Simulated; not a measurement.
## The g tensor of tetragonal MoOPO4, calculated

Aim: the g tensor that the resonance of tetragonal MoOPO4 should show, with the hyperfine coupling at the magnetic ion. The results are then compared with published measurements.

Method: DFT, PBEsol+U, plane-wave PAW, PAW set soft_2, collinear spin, scalar-relativistic.

Report form: the programs' logs are mostly left out.

### 1. Starting point

It takes space group P4/n (No. 85, tetragonal). The conventional cell has a = 6.206 Å, b = 6.206 Å, c = 4.214 Å, α = 90.00°, β = 90.00°, γ = 90.00°. Nearest to Mo lie 5 O at 1.68 to 1.98 Å. P has 4 O at 1.53 Å nearest. O has 1 P at 1.53 Å and 1 Mo at 1.98 Å nearest. Nearest to O lie 1 Mo at 1.68 Å. Farther neighbours and most contacts between anions are not listed.

The structure is a relaxed one from the Materials Project, so its cell can be off by a few per cent.

The 2 Mo moments of the cell that is run start parallel. In a paramagnet exchange averages the ions' tensors into one line, which the cell's tensor stands for; it tells nothing where the spins pair up instead.

### 2. Ground state and spin-orbit pass

One collinear run gives the spin density, also at the nuclei; a second pass then couples the two spin channels by spin-orbit coupling for several directions of the moment, which gives orbital moments and direction energies. U = 3 eV on Mo is meant to offset the tendency of semilocal functionals to spread the spin.

The input, input.yaml:

```yaml
crystal:
  lattice:
    - [6.20613052, 0.0, 0.0]
    - [0.0, 6.20613052, 0.0]
    - [0.0, 0.0, 4.21419894]
  atoms:
    - { symbol: Mo, position: [0.5, 0.0, 0.19462736], spin: 1.0 }
    - { symbol: Mo, position: [0.0, 0.5, 0.80537264], spin: 1.0 }
    - { symbol: P, position: [0.0, 0.0, 0.5] }
    - { symbol: P, position: [0.5, 0.5, 0.5] }
    - { symbol: O, position: [0.80708682, 0.94413766, 0.29057601] }
    - { symbol: O, position: [0.44413766, 0.69291318, 0.29057601] }
    - { symbol: O, position: [0.55586234, 0.30708682, 0.29057601] }
    - { symbol: O, position: [0.19291318, 0.05586234, 0.29057601] }
    - { symbol: O, position: [0.0, 0.5, 0.20313866] }
    - { symbol: O, position: [0.5, 0.0, 0.79686134] }
    - { symbol: O, position: [0.30708682, 0.44413766, 0.70942399] }
    - { symbol: O, position: [0.94413766, 0.19291318, 0.70942399] }
    - { symbol: O, position: [0.05586234, 0.80708682, 0.70942399] }
    - { symbol: O, position: [0.69291318, 0.55586234, 0.70942399] }
magnetization:
  spin_polarized: true
kpoints:
  mp_grid: { grid: [3, 3, 4] }
scf:
  lower_state_search: "off"
  occupations: { method: fermi_dirac, width: 0.01 }
hamiltonian:
  xc: pbesol
  hubbard: [{ species: Mo, l: d, u_eff: 3 }]
output:
  efg:
    contact_densities: true
    quadrupole_moments_barn: { Mo: -0.022, O: -0.02558 }
  forces: true
  eigenstates:
    nscf_kmesh: { grid: [3, 3, 4] }
    top_band: c65
    magnetocrystalline_anisotropy:
      directions: [[1, 0, 0], [0, 1, 0], [0, 0, 1], [1, 1, 0], [1, 0, 1], [0, 1, 1]]
# [... lines on directions and stored grids left out ...]
```

The run is started by

```bash
$ dft run input.yaml --threads 4 --pin off --max-ram 9216MiB --backend cpu --events-out ev --progress --plain --runs-dir out
```

Wall time 31 s (4 threads of Intel Xeon 6975P-C (Granite Rapids), shared host); peak memory 0.88 GiB; 1.9 min of CPU time.

The cell carries 2.00 μB, S = 1/2 on each ion. Mo (atom 1) has 5 O at 1.68 to 1.98 Å round it and 0.40 μB in its sphere.

Energies and orbital moments by direction:

| direction | energy (meV) | orbital moment (μB) | on atom 2 (μB) |
| --- | --- | --- | --- |
| [1 0 0] | 0.0000 | -0.0816 | -0.0356 |
| [0 1 0] | 0.0000 | -0.0816 | -0.0356 |
| [0 0 1] | 0.1138 | -0.1148 | -0.0644 |
| [1 1 0] | 0.0000 | -0.0816 | -0.0356 |
| [1 0 1] | 0.0569 | -0.0982 | -0.0500 |
| [0 1 1] | 0.0569 | -0.0982 | -0.0500 |

With g(n) = 2.0023 + L(n)/S, L and S summed over the cell's ions (S = 1), fitted to a symmetric tensor and averaged over the point group, the principal values are:

| g | axis x | axis y | axis z |
| --- | --- | --- | --- |
| 1.8876 | 0.00 | 0.00 | 1.00 |
| 1.9207 | 0.00 | 1.00 | 0.00 |
| 1.9207 | 1.00 | 0.00 | 0.00 |

One ion alone (atom 2, its own sphere) gives ⊥ 1.931, ∥ 1.874. The cell's tensor adds the ligands' share.

For S = 1/2 there is no zero-field splitting, so the direction energies aren't used.

The pass rescales the exchange-correlation response across the spin axis so that a rigid rotation costs nothing. Here the factor is 1.79, far enough from one to make the direction energies doubtful; g depends on them less.

Contact couplings, A_iso = (4μ₀/3h) μB g_N μN ρ_s(0)/2S, with the ion's S:

| atom | nucleus | atoms with this value | A_iso (MHz) |
| --- | --- | --- | --- |
| 1 | ⁹⁵Mo | 2 | 99.5 |
| 3 | ³¹P | 2 | 76.6 |
| 9 | ¹⁷O | 2 | 5.0 |
| 5 | ¹⁷O | 8 | -1.4 |

The ion's own value rests on core polarisation and comes out too small in this program at this level.

### 3. Levels and settings side by side

No level is known beforehand to be right for these quantities, so the functional, U, numerical settings and the positions are varied. All functionals run on PAW datasets made for PBE.

Times are on 4 threads of Intel Xeon 6975P-C (Granite Rapids), shared host.

| run | mesh | time | moment (μB) | g₁ | g₂ | g₃ | A_iso ⁹⁵Mo (MHz) | A_iso ³¹P (MHz) |
| --- | --- | --- | --- | --- | --- | --- | --- | --- |
| PBEsol+U Mo 3 eV | 3×3×4 | 31 s | 1.00 | 1.8876 | 1.9207 | 1.9207 | 99.5 | 76.6 |
| PBEsol | 3×3×4 | 34 s | 1.00 | 1.8887 | 1.9243 | 1.9243 | 94.2 | 103.4 |
| LDA | 3×3×4 | 11 s | 1.00 | 1.8836 | 1.9179 | 1.9179 | 78.4 | 101.1 |
| PBEsol+U Mo 1.5 eV | 3×3×4 | 29 s | 1.00 | 1.8884 | 1.9223 | 1.9223 | 96.8 | 88.2 |
| r2SCAN | 3×3×4 | 16 s | 1.00 | - | - | - | 140.7 | 90.6 |
| PBEsol+U Mo 3 eV, relaxed positions | 3×3×4 | 29 s | 1.00 | 1.8885 | 1.9186 | 1.9186 | 98.3 | 93.0 |
| PBEsol+U Mo 3 eV, coarser mesh | 2×2×3 | 27 s | 1.00 | 1.8875 | 1.9200 | 1.9200 | 97.4 | 90.2 |
| PBEsol+U Mo 3 eV, finer mesh | 4×4×5 | 33 s | 1.00 | 1.8875 | 1.9206 | 1.9206 | 99.4 | 76.0 |
| PBEsol+U Mo 3 eV, 50 % more empty bands | 3×3×4 | 29 s | 1.00 | 1.8878 | 1.9209 | 1.9209 | 99.5 | 76.6 |
| PBEsol+U Mo 3 eV, cutoff 750 eV | 3×3×4 | 34 s | 1.00 | 1.8876 | 1.9207 | 1.9207 | 99.4 | 76.6 |
| PBEsol+U Mo 3 eV, cutoff 350 eV | 3×3×4 | 27 s | 1.00 | 1.8874 | 1.9205 | 1.9205 | 99.7 | 76.5 |
| PBEsol+U Mo 3 eV, smearing 0.05 eV | 3×3×4 | 29 s | 1.00 | 1.8876 | 1.9207 | 1.9207 | 99.5 | 76.6 |
| LDA+U Mo 3 eV | 3×3×4 | 11 s | 1.00 | 1.8825 | 1.9135 | 1.9135 | 82.7 | 73.4 |
| HSE06 | 2×2×3 | 23 s | 1.00 | - | - | - | 132.4 | 74.3 |

### 4. A run with a fault

One setting is now spoilt on purpose, to see whether the program objects and how far the results move.

input.yaml, as its differences from that of step 2:

```diff
@@ -29,3 +29,3 @@
   xc: pbesol
-  hubbard: [{ species: Mo, l: d, u_eff: 3 }]
+  hubbard: [{ species: Mo, l: d, u_eff: 12 }]
 output:
@@ -40,2 +40 @@
       directions: [[1, 0, 0], [0, 1, 0], [0, 0, 1], [1, 1, 0], [1, 0, 1], [0, 1, 1]]
-# [... lines on directions and stored grids left out ...]
```

It took 30 s on 4 threads; peak memory 0.8 GiB; 1.9 min of CPU time.

The run ends with a warning (gradients without spin orbit), and it is unsound (U far beyond the range for this shell): g averages 1.8598 against 1.9096 and A_iso on Mo (atom 1) is 132.0 MHz against 99.5. The fix: keep U in the range that such shells show, a few eV.

### 5. Comparison with measurements

| quantity | measured | calculated | run | agreement |
| --- | --- | --- | --- | --- |
| g for the field perpendicular to c | 1.926 ± 0.002 at 300 K [1] | 1.921 (1.919 relaxed) | PBEsol+U Mo 3 eV | 107 % of the shift from 2.0023 |
| g for the field along c | 1.889 ± 0.002 at 300 K [1] | 1.888 (1.889 relaxed) | PBEsol+U Mo 3 eV | 101 % of the shift from 2.0023 |

[1] X-band ESR; “J1-J2 square lattice antiferromagnetism in the orbitally quenched insulator MoOPO4” (2017; arxiv:1705.06433). In a concentrated magnet the measured line also shifts with demagnetisation and short-range order, most at low temperature and high field.

### 6. Outcome

| Quantity | Value |
| --- | --- |
| spin | S = 1/2 on Mo (as for Mo⁵⁺ d¹), 5 O at 1.68 to 1.98 Å |
| g | ⊥ 1.9207, ∥ 1.8876 |
| A_iso on Mo, atom 1 | 99.5 MHz (⁹⁵Mo), unsettled: 78.4 to 140.7 over the runs |
| A_iso on P, atom 3 | 76.6 MHz (³¹P) |
| A_iso on O, atom 9 | 5.0 MHz (¹⁷O), unsettled: 3.2 to 7.2 over the runs |
| A_iso on O, atom 5 | -1.4 MHz (¹⁷O), unsettled: -10.9 to -0.5 over the runs |

**Reading.** As a paramagnet of local spins, tetragonal MoOPO4 has S = 1/2 on each ion and g = ⊥ 1.9207, ∥ 1.8876 (PBEsol+U Mo 3 eV); the run puts the contact coupling on Mo at 99 MHz. Against experiment the calculated g values are off by up to 0.005. The shift is negative: in a shell less than half full the orbital moment opposes the spin. The mean g shift is -0.090 at U = 0 eV, -0.091 at U = 1.5 eV and -0.093 at U = 3 eV. The changes tried in mesh, the number of bands, cutoff and smearing move g by 0.0007 at most. Over the levels the principal g values move by up to 0.0107. The hybrid run has a coarser mesh, so its couplings may mix the effects of exchange and sampling. Relaxing moves the coupling on O (atom 5) from -1.4 to -2.6 MHz, so it isn't settled. Relaxing the positions moves the mean g by -0.0010. Orbital moments are counted in the atomic spheres alone. The contact coupling of a d ion comes from core polarisation, which the runs underestimate, at times by more than half, by the functional and perhaps by the program's treatment of the core; the orbital part of the hyperfine coupling isn't included. The parallel pattern is a device, not a claim about the crystal's order. In it the couplings also hold the fields sent by neighbouring ions, which cancel in part in other patterns, so they aren't those of a dilute ion.

Not shown: 1 run that ended in an error, 1 run that did not converge and 1 run that was refused.

[Logs are printed without paths, hosts, clocks, repeated set-up lines and the standing remarks that a program may print on its own settings, such as how far it seeks lower states.]

[Hosts, paths, dates, database ids (printed as entryN), source tags and the programs' standing remarks are cut or masked in the printed files.]

[A later check with an all-electron program, on Mn²⁺ in one crystal, gave about the same coupling, so for Mn the shortfall against experiment is probably not the program's treatment of the core; other ions were not checked so.]
